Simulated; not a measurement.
## Zn_Li in LiF (Fm-3m), charge 0

One charge state (0) of a substitutional impurity in LiF (Fm-3m), run in a cell of 54 host atoms with 1 Li taken out and 1 Zn put in.

Main program and level: unnamed code; plane-wave PAW DFT, PBEsol; relaxation and single points of a defect supercell.

**1. The starting structure**

The cell holds 54 atoms: 26 Li, 27 F and 1 Zn. Its edges and angles: a = 8.499 Å, b = 8.499 Å, c = 8.499 Å, α = 60.0°, β = 60.0°, γ = 60.0°. It derives from LiF (space group Fm-3m). Nearest the centre at fractional (0.667, 0.667, 0.333): Zn51 at 0.00 Å, F28 at 2.00 Å, F34 at 2.00 Å, F32 at 2.00 Å, F44 at 2.00 Å, F46 at 2.00 Å, F50 at 2.00 Å, Li13 at 2.83 Å.

Known beforehand: the electronic dielectric constant, 2.09, and the static one, 9.46, from a response run on this crystal (DFPT, PBEsol) at that run's own cell.

The cell's shortest repeat is 8.5 Å.

Spin is on, and the cell's moment is fixed at 1 μB.

**2. Relaxation, PBEsol**

Each atom starts 0.05 Å or so off its site in a random direction: a symmetric start keeps its symmetry, and would miss off-centre moves and Jahn–Teller distortions. Forces are taken at one point at (¼, ¼, ¼). The electron count is odd, so at least one spin is unpaired; this run locks the moment at 1 μB.

Input file q0_M1.relax/input.yaml:

```yaml
crystal:
  lattice:
    - [0.0, 6.00988155, 6.00988155]
    - [6.00988155, 0.0, 6.00988155]
    - [6.00988155, 6.00988155, 0.0]
  atoms:
    - { symbol: Li, position: [0.0, 0.0, 0.0] }
    - { symbol: F, position: [0.16666667, 0.16666667, 0.16666667] }
    - { symbol: Li, position: [0.0, 0.0, 0.33333333] }
    - { symbol: F, position: [0.16666667, 0.16666667, 0.5] }
    - { symbol: Li, position: [0.0, 0.0, 0.66666667] }
    - { symbol: F, position: [0.16666667, 0.16666667, 0.83333333] }
    - { symbol: Li, position: [0.0, 0.33333333, 0.0] }
    - { symbol: F, position: [0.16666667, 0.5, 0.16666667] }
    - { symbol: Li, position: [0.0, 0.33333333, 0.33333333] }
    - { symbol: F, position: [0.16666667, 0.5, 0.5] }
    - { symbol: Li, position: [0.0, 0.33333333, 0.66666667] }
    - { symbol: F, position: [0.16666667, 0.5, 0.83333333] }
    - { symbol: Li, position: [0.0, 0.66666667, 0.0] }
    - { symbol: F, position: [0.16666667, 0.83333333, 0.16666667] }
    - { symbol: Li, position: [0.0, 0.66666667, 0.33333333] }
    - { symbol: F, position: [0.16666667, 0.83333333, 0.5] }
    - { symbol: Li, position: [0.0, 0.66666667, 0.66666667] }
    - { symbol: F, position: [0.16666667, 0.83333333, 0.83333333] }
    - { symbol: Li, position: [0.33333333, 0.0, 0.0] }
    - { symbol: F, position: [0.5, 0.16666667, 0.16666667] }
    - { symbol: Li, position: [0.33333333, 0.0, 0.33333333] }
    - { symbol: F, position: [0.5, 0.16666667, 0.5] }
    - { symbol: Li, position: [0.33333333, 0.0, 0.66666667] }
    - { symbol: F, position: [0.5, 0.16666667, 0.83333333] }
    - { symbol: Li, position: [0.33333333, 0.33333333, 0.0] }
    - { symbol: F, position: [0.5, 0.5, 0.16666667] }
    - { symbol: Li, position: [0.33333333, 0.33333333, 0.33333333] }
    - { symbol: F, position: [0.5, 0.5, 0.5] }
    - { symbol: Li, position: [0.33333333, 0.33333333, 0.66666667] }
    - { symbol: F, position: [0.5, 0.5, 0.83333333] }
    - { symbol: Li, position: [0.33333333, 0.66666667, 0.0] }
    - { symbol: F, position: [0.5, 0.83333333, 0.16666667] }
    - { symbol: Li, position: [0.33333333, 0.66666667, 0.33333333] }
    - { symbol: F, position: [0.5, 0.83333333, 0.5] }
    - { symbol: Li, position: [0.33333333, 0.66666667, 0.66666667] }
    - { symbol: F, position: [0.5, 0.83333333, 0.83333333] }
    - { symbol: Li, position: [0.66666667, 0.0, 0.0] }
    - { symbol: F, position: [0.83333333, 0.16666667, 0.16666667] }
    - { symbol: Li, position: [0.66666667, 0.0, 0.33333333] }
    - { symbol: F, position: [0.83333333, 0.16666667, 0.5] }
    - { symbol: Li, position: [0.66666667, 0.0, 0.66666667] }
    - { symbol: F, position: [0.83333333, 0.16666667, 0.83333333] }
    - { symbol: Li, position: [0.66666667, 0.33333333, 0.0] }
    - { symbol: F, position: [0.83333333, 0.5, 0.16666667] }
    - { symbol: Li, position: [0.66666667, 0.33333333, 0.33333333] }
    - { symbol: F, position: [0.83333333, 0.5, 0.5] }
    - { symbol: Li, position: [0.66666667, 0.33333333, 0.66666667] }
    - { symbol: F, position: [0.83333333, 0.5, 0.83333333] }
    - { symbol: Li, position: [0.66666667, 0.66666667, 0.0] }
    - { symbol: F, position: [0.83333333, 0.83333333, 0.16666667] }
    - { symbol: Zn, position: [0.66666667, 0.66666667, 0.33333333] }
    - { symbol: F, position: [0.83333333, 0.83333333, 0.5] }
    - { symbol: Li, position: [0.66666667, 0.66666667, 0.66666667] }
    - { symbol: F, position: [0.83333333, 0.83333333, 0.83333333] }
  host:
    repeats: [3, 3, 3]
    atoms:
      - { symbol: Li, position: [0.0, 0.0, 0.0] }
      - { symbol: F, position: [0.5, 0.5, 0.5] }
basis:
  ecutwfc: 420
  xc_grid: 2
hamiltonian:
  xc: pbesol
  pseudopotentials: { kind: paw, paw: { folder: soft_1 }, xc_functional: pbe }
kpoints:
  mp_grid: { grid: [1, 1, 1], shift: [0.25, 0.25, 0.25] }
magnetization:
  spin_polarized: true
  initial_magnetization: 1
  spin_locking: { lock_magnetization: hard }
scf:
  occupations: { method: fixed }
  max_iter: 60
output:
  forces: true
  charged_corrections:
    epsilon: 2.09
    static_epsilon: 9.46
    defect_position: [0.666667, 0.666667, 0.333333]
relax:
  f_tol: 0.02
  max_steps: 80
  random_displacement: { amplitude: 0.05, seed: 1927 }
checkpoint:
  write: "../q0_M1.relax.run"
  compress: false
  write_wavefunctions: true
  write_every: 100000
```

Launch:

```sh
> dft run input.yaml --threads 4 --pin off --max-ram 7536MiB --backend cpu --events-out ev --progress --plain --runs-dir out
```

Numbers of over 12 decimals in the logs are rounded to 6 here.

The program printed:

```text
[... repeated set-up lines and file paths are left out, and long positions are rounded to six places ...]
Engine: dft, aarch64-unknown-linux-gnu
Pseudopotentials: kind: paw
Pseudopotential: Li, paw, valence charge 3, recommended cutoff 420 eV (normal), soft_1/Li.paw
Pseudopotential: F, paw, valence charge 7, recommended cutoff 420 eV (normal), soft_1/F.paw
Pseudopotential: Zn, paw, valence charge 12, recommended cutoff 420 eV (normal), soft_1/Zn.paw
Functional definition: PBEsol
  exchange = pbesol_x
  correlation = pbesol_c
Crystal: 54 atoms, lattice volume = 434.138 Å³
Basis set: ecut = 420 eV, 8441 PW (Γ), exchange–correlation on 120×120×120 points (8 copies of the dense FFT grid, shifted against one another)
Bands: 194, of which v1, the nominal top of the filled ones, is band 140 counted from 1 (139 counted from 0)
Symmetry: 1 space group operations
k-points: 1
Non-local potential: Li, projectors of the file, l = 0: 3, l = 1: 2, l = 2: 1
Non-local potential: F, projectors of the file, l = 0: 2, l = 1: 2, l = 2: 1
Non-local potential: Zn, projectors of the file, l = 0: 2, l = 1: 2, l = 2: 3, l = 3: 1
PAW form: soft (Blöchl's): semilocal exchange-correlation on the pseudo side does not see the compensation charge
PAW frozen core: F, regenerated for the run's functional, and the local potential with it (the file was generated under x = pbe(κ = 0.804, μ = 0.219515), c = pbe(β = 0.066725))
PAW frozen core: Zn, regenerated for the run's functional, and the local potential with it (the file was generated under x = pbe(κ = 0.804, μ = 0.219515), c = pbe(β = 0.066725))
PAW one-centre angular grid: Li, 110 points (default); XC on 64 Gauss nodes
PAW one-centre angular grid: F, 110 points (default); XC on 64 Gauss nodes
PAW one-centre angular grid: Zn, 590 points (default); XC on 64 Gauss nodes
Initial density: superposition of atomic densities (chi_scale 0.1, normalization cell, long waves kept (reshape's long-wave potential 0.57 eV rms))
Starting moments: Σ|m| = 1 μB on 54 of 54 sites
Initial wavefunctions: pseudopotential atomic-orbital guess
Functional: x = pbesol(κ = 0.804, μ = 0.123457), c = pbesol(β = 0.046)
SCF iter   1: F=—  HF=-30255.216686 eV  |F-HF|=—  |Δ(HF+E_count)|=         —  Δρ=5.32e-2 (↑5.22e-2 ↓5.32e-2)  dr2=3.23e1  dr2_m=1.58e-1  M=1.000 μB ∫|m|=1.019 μB  β_m=0.30  ethr=3.10e-3  ⟨swp⟩=5.0  Hψ=1415  notcnv=0  defer=100
preconditioner: auto → Resta (q_TF=auto, 2.534 Å⁻¹)  ε∞=2.8  [insulator: Δε(μ)=3.365 eV  Ē_g=19.903 eV  n_scr=112 (ndim 8)  ℏωp=26.9 eV  f_vac=0.000  ε∞_Penn≈2.8]
spin=Collinear: Resta preconditioning applied to the charge; magnetization (m = ρ↑ − ρ↓) channel mixes plain (no charge-response kernel on spin).
SCF iter   2: F=—  HF=-30248.734333 eV  |F-HF|=—  |Δ(HF+E_count)|=    6.48e0  Δρ=2.94e-2 (↑2.82e-2 ↓2.94e-2)  dr2=1.01e1  dr2_m=6.26e-2  M=1.000 μB ∫|m|=1.013 μB  β_m=0.45  ethr=3.10e-3  ⟨swp⟩=3.0  Hψ=768  notcnv=0  defer=99
SCF iter   3: F=—  HF=-30247.628704 eV  |F-HF|=—  |Δ(HF+E_count)|=    1.11e0  Δρ=9.72e-3 (↑8.72e-3 ↓9.72e-3)  dr2=1.02e0  dr2_m=5.23e-3  M=1.000 μB ∫|m|=1.014 μB  β_m=0.58  ethr=3.10e-3  ⟨swp⟩=2.5  Hψ=589  notcnv=0  defer=101
SCF iter   4: F=—  HF=-30247.844580 eV  |F-HF|=—  |Δ(HF+E_count)|=   2.16e-1  Δρ=2.95e-3 (↑2.95e-3 ↓2.84e-3)  dr2=9.01e-2  dr2_m=9.04e-4  M=1.000 μB ∫|m|=1.024 μB  β_m=0.79  ethr=3.65e-4  ⟨swp⟩=2.5  Hψ=582  notcnv=0  defer=105
SCF iter   5: F=—  HF=-30247.916441 eV  |F-HF|=—  |Δ(HF+E_count)|=   7.19e-2  Δρ=2.57e-3 (↑2.57e-3 ↓2.41e-3)  dr2=5.42e-2  dr2_m=4.27e-5  M=1.000 μB ∫|m|=1.030 μB  β_m=0.66  ethr=3.23e-5  ⟨swp⟩=3.0  Hψ=638  notcnv=0  defer=105
SCF iter   6: F=—  HF=-30247.897690 eV  |F-HF|=—  |Δ(HF+E_count)|=   1.88e-2  Δρ=3.32e-4 (↑3.32e-4 ↓2.73e-4)  dr2=1.08e-3  dr2_m=3.00e-5  M=1.000 μB ∫|m|=1.031 μB  β_m=0.83  ethr=1.94e-5  ⟨swp⟩=3.0  Hψ=531  notcnv=0  defer=105
SCF iter   7: F=—  HF=-30247.899057 eV  |F-HF|=—  |Δ(HF+E_count)|=   1.37e-3  Δρ=1.33e-4 (↑1.33e-4 ↓1.30e-4)  dr2=1.56e-4  dr2_m=2.98e-7  M=1.000 μB ∫|m|=1.031 μB  β_m=0.81  ethr=3.86e-7  ⟨swp⟩=2.0  Hψ=581  notcnv=0  defer=104
SCF iter   8: F=—  HF=-30247.899105 eV  |F-HF|=—  |Δ(HF+E_count)|=   4.80e-5  Δρ=8.94e-5 (↑8.94e-5 ↓8.64e-5)  dr2=7.21e-5  dr2_m=1.62e-7  M=1.000 μB ∫|m|=1.031 μB  β_m=0.71  ethr=5.58e-8  ⟨swp⟩=2.0  Hψ=523  notcnv=0  defer=105
SCF iter   9: F=—  HF=-30247.899096 eV  |F-HF|=—  |Δ(HF+E_count)|=   8.57e-6  Δρ=1.43e-5 (↑1.43e-5 ↓1.33e-5)  dr2=2.48e-6  dr2_m=3.42e-8  M=1.000 μB ∫|m|=1.031 μB  β_m=0.85  ethr=3.58e-9  ⟨swp⟩=2.0  Hψ=1092  notcnv=0
SCF iter  10: F=-30247.899097 eV  HF=-30247.899097 eV  |F-HF|=3.25e-8  |Δ(HF+E_count)|=   9.33e-7  Δρ=3.01e-6 (↑3.01e-6 ↓2.90e-6)  dr2=1.44e-7  dr2_m=7.67e-10  M=1.000 μB ∫|m|=1.031 μB  ethr=8.87e-10  ⟨swp⟩=2.0  Hψ=675  notcnv=0
SCF 1 converged in 10 iterations: F = -30247.899097 eV  dr2 = 1.44e-7
  greatest PAW one-centre occupation: 1.000 electrons in one spin orbital (limit 2), on the Li atom at site 52 (counted from 0), in its partial waves of l = 0
relax step   1: F+E_penalty+E_count = -30247.89909708 eV  Δ(F+E_penalty+E_count) = +0.000e0 eV  max|allowed force component| = 1.941e0 eV/Å  Δτ_max = 0.0000 Å  (10 SCF iters, dr2 threshold 1.00e-5 eV, accepted)
[... the SCF cycles and remarks between the steps are left out from here to the last step ...]
relax step   2: F+E_penalty+E_count = -30248.65223671 eV  Δ(F+E_penalty+E_count) = -7.531e-1 eV  max|allowed force component| = 1.242e0 eV/Å  Δτ_max = 0.0706 Å  (5 SCF iters, dr2 threshold 1.00e-4 eV, accepted)
relax step   3: F+E_penalty+E_count = -30249.12704626 eV  Δ(F+E_penalty+E_count) = -4.748e-1 eV  max|allowed force component| = 2.074e-1 eV/Å  Δτ_max = 0.1665 Å  (7 SCF iters, dr2 threshold 9.64e-5 eV, accepted)
relax step   4: F+E_penalty+E_count = -30249.12335002 eV  Δ(F+E_penalty+E_count) = +3.696e-3 eV  max|allowed force component| = 1.782e-1 eV/Å  Δτ_max = 0.0469 Å  (7 SCF iters, dr2 threshold 2.69e-6 eV, rejected (line search))
relax step   5: F+E_penalty+E_count = -30249.14228077 eV  Δ(F+E_penalty+E_count) = -1.523e-2 eV  max|allowed force component| = 2.175e-2 eV/Å  Δτ_max = 0.0196 Å  (8 SCF iters, accepted)
SCF iter   1: F=—  HF=-30249.141896 eV  |F-HF|=—  |Δ(HF+E_count)|=         —  Δρ=1.41e-4 (↑1.26e-4 ↓1.41e-4)  dr2=1.24e-4  dr2_m=3.65e-6  M=1.000 μB ∫|m|=1.024 μB  β_m=0.30  ethr=2.06e-7  ⟨swp⟩=4.5  Hψ=758  notcnv=0  defer=104
SCF iter   2: F=—  HF=-30249.141906 eV  |F-HF|=—  |Δ(HF+E_count)|=   1.08e-5  Δρ=1.00e-4 (↑8.90e-5 ↓1.00e-4)  dr2=6.49e-5  dr2_m=1.83e-6  M=1.000 μB ∫|m|=1.024 μB  β_m=0.65  ethr=4.44e-8  ⟨swp⟩=1.0  Hψ=404  notcnv=0  defer=97
SCF iter   3: F=—  HF=-30249.142496 eV  |F-HF|=—  |Δ(HF+E_count)|=   5.89e-4  Δρ=1.38e-5 (↑1.38e-5 ↓1.37e-5)  dr2=2.24e-6  dr2_m=1.12e-8  M=1.000 μB ∫|m|=1.024 μB  β_m=0.59  ethr=2.33e-8  ⟨swp⟩=2.0  Hψ=509  notcnv=0  defer=96
SCF iter   4: F=—  HF=-30249.142495 eV  |F-HF|=—  |Δ(HF+E_count)|=   5.59e-7  Δρ=4.85e-6 (↑4.85e-6 ↓4.75e-6)  dr2=2.76e-7  dr2_m=4.15e-9  M=1.000 μB ∫|m|=1.024 μB  β_m=0.71  ethr=8.03e-10  ⟨swp⟩=2.0  Hψ=488  notcnv=0  defer=96
SCF iter   5: F=-30249.142495 eV  HF=-30249.142495 eV  |F-HF|=4.77e-8  |Δ(HF+E_count)|=   5.81e-8  Δρ=2.54e-6 (↑2.54e-6 ↓2.43e-6)  dr2=5.65e-8  dr2_m=1.72e-10  M=1.000 μB ∫|m|=1.024 μB  ethr=3.58e-11  ⟨swp⟩=4.0  Hψ=1064  notcnv=0
SCF 6 converged in 5 iterations: F = -30249.142495 eV  dr2 = 5.65e-8
relax step   6: F+E_penalty+E_count = -30249.14249511 eV  Δ(F+E_penalty+E_count) = -2.143e-4 eV  max|allowed force component| = 1.935e-3 eV/Å  Δτ_max = 0.0024 Å  (5 SCF iters, accepted)
NSCF: frozen V_eff on 1 k-points
the band table was solved once a step of the walk had ended and its energy, with any forces and stress, was formed, with the checks that follow a solve (1909 applications of the Hamiltonian). They found nothing against the state; [...]
SCF converged after 5 iterations
Magnetization: 1.0000 μB (140.0000 up, 139.0000 down)
Absolute magnetization: 1.0403 μB (∫|ρ↑−ρ↓|, with the PAW one-centre terms)
Spin contamination: 0.0010 ħ² per cell (⟨S²⟩ above its minimum at these occupations)
Per-site moments (μB) at R_I (Å): [(0.00164927, 0.766767), (-4.3658099304390436e-5, 0.813636), (0.000199078, 0.825193), [... 51 left out ...]
Free energy (F): -30249.142495 eV
Harris-Foulkes:  -30249.142495 eV  (|F-HF|=4.77e-8)
Internal energy: -30249.142495 eV  (E = F + TS)
E sigma→0 (E₀):  -30249.142495 eV
Fermi energy:    7.370280 (↑ 7.370280, ↓ 1.688605) eV
--- Per-component energies (eV) ---
  E_band       = -2979.653757
  E_kinetic    = 5961.595100
  E_local      = -19212.983364  (includes V_loc(G=0)·N_el)
  E_nonlocal   = 2686.625676
  E_hartree    = 6720.115051
  E_xc         = -2387.282667
  E_vxc        = -3035.051627  (∫ρ·V_xc dr)
  E_paw        = -7804.547636  (= ΣΔE_a)
  E_vpaw       = -2820.105042  (= ΣTr[D̂ρ^β])
  E_aug_tail   = 0.025783  (compensation charges beyond the density's cutoff)
  E_ewald      = -16214.633745
  E_core_change = 1.943308  (= ΣΔE_core)
  E_smearing   = -0.000000  (= −TS)
  E_closure    = -0.000000  (closes the sum)
  Σ components = -30249.142495   (vs F -30249.142495, Δ=0.00e0)
--- Forces (eV/Å), atoms counted from 1 ---
  atom   1  Li    -0.00022741    -0.00029864     0.00018267
  atom   2  F      0.00003938     0.00020098    -0.00004480
  [... 25 atoms left out ...]
  atom  28  F     -0.00084749    -0.00054588    -0.00012614
  [... 3 atoms left out ...]
  atom  32  F     -0.00051439    -0.00029141    -0.00086488
  [... 1 atom left out ...]
  atom  34  F      0.00021277     0.00051325     0.00074061
  atom  35  Li     0.00153363    -0.00013039    -0.00149363
  [... 8 atoms left out ...]
  atom  44  F      0.00046302    -0.00048005    -0.00103962
  [... 1 atom left out ...]
  atom  46  F      0.00050465    -0.00019769     0.00032822
  atom  47  Li    -0.00002271     0.00073913    -0.00069774
  [... 2 atoms left out ...]
  atom  50  F      0.00081256     0.00063638     0.00018440
  atom  51  Zn    -0.00062698     0.00051315     0.00026148
  [... 1 atom left out ...]
  atom  53  Li    -0.00034875    -0.00071160     0.00004034
  [... 1 atom left out ...]
  max |Σ_I F_I| component: 3.95e-5 eV/Å
--- Band table (eV) ---
  k-point 0 ↑: bands = ["-38.8511", "-38.8286", "-38.8201", "-38.8201", [... 186 left out ...] "18.7065", "18.8912", "19.2528", "19.3382"]
  k-point 0 ↓: bands = ["-38.8485", "-38.8259", "-38.8172", "-38.8171", [... 186 left out ...] "18.7691", "18.9371", "19.3184", "19.4095"]
--- Relaxed structure (6 steps of the walk, 5 accepted, 0 SCFs on fresh bases) ---
  F+E_penalty+E_count = -30249.14249511 eV   max|allowed force component| = 1.935e-3 eV/Å
  atoms:
    - { symbol: Li, position: [0.003455, 0.002702, -0.003616] }
    - { symbol: F, position: [0.166824, 0.166084, 0.166141] }
    [... 25 atoms left out ...]
    - { symbol: F, position: [0.484882, 0.484149, 0.514546] }
    [... 3 atoms left out ...]
    - { symbol: F, position: [0.484903, 0.847739, 0.150961] }
    [... 1 atom left out ...]
    - { symbol: F, position: [0.485240, 0.848083, 0.514875] }
    - { symbol: Li, position: [0.328249, 0.666107, 0.671532] }
    [... 8 atoms left out ...]
    - { symbol: F, position: [0.848481, 0.484150, 0.150954] }
    [... 1 atom left out ...]
    - { symbol: F, position: [0.848822, 0.484504, 0.514880] }
    - { symbol: Li, position: [0.666860, 0.327478, 0.671551] }
    [... 2 atoms left out ...]
    - { symbol: F, position: [0.848796, 0.848066, 0.151323] }
    - { symbol: Zn, position: [0.666811, 0.666128, 0.332942] }
    [... 1 atom left out ...]
    - { symbol: Li, position: [0.666916, 0.666158, 0.671471] }
    [... 1 atom left out ...]
```

It took 47 s on 4 threads of Arm Neoverse V1, shared host; peak memory 1.3 GiB.

Relaxation path:

```csv
step,energy less that of the first step (eV),largest force component (eV/Å)
1,0.0000,1.9405
2,-0.7531,1.2418
3,-1.2279,0.2074
4,-1.2243,0.1782
5,-1.2432,0.0217
6,-1.2434,0.0019
```

Relaxation step 4 was tried and not accepted.

The atoms that moved most (Å, from the sites as typed, ahead of the random displacement, the mean shift of all atoms taken out):

```csv
atom,dx,dy,dz,length
F44,-0.184,-0.002,-0.002,0.184
F28,-0.002,-0.002,-0.184,0.184
F46,0.002,0.184,0.002,0.184
F34,0.184,0.002,0.002,0.184
F32,-0.002,-0.184,-0.002,0.184
F50,0.002,0.002,0.184,0.184
Li39,0.032,0.001,0.032,0.045
Li21,0.032,-0.032,0.000,0.045
```

The largest force component ends at 0.0019 eV/Å, within the tolerance of 0.02 eV/Å. The energy fell by 1.24 eV, counted from the randomly displaced start.

Neighbours of Zn51 at the end:

```csv
atom,distance (Å)
F34,2.187
F32,2.187
F28,2.187
F50,2.187
F46,2.187
F44,2.187
Li35,2.878
Li53,2.878
Li49,2.878
Li33,2.878
Li13,2.878
Li37,2.878
Li47,2.878
Li21,2.878
Li15,2.878
Li45,2.878
```

[end of part 1 of 2]

[Logs are printed without paths, hosts, clocks, repeated set-up lines and the standing remarks that a program may print on its own settings, such as how far it seeks lower states.]

[Hosts, paths, dates, database ids (printed as entryN), source tags and the programs' standing remarks are cut or masked in the printed files.]

[A defect's name tells the site on which it was built; relaxed atoms can leave that site.]

[For some hosts the program warned that the k-mesh of the response run may be too coarse for force constants and the static dielectric constant; such warnings are not shown here.]
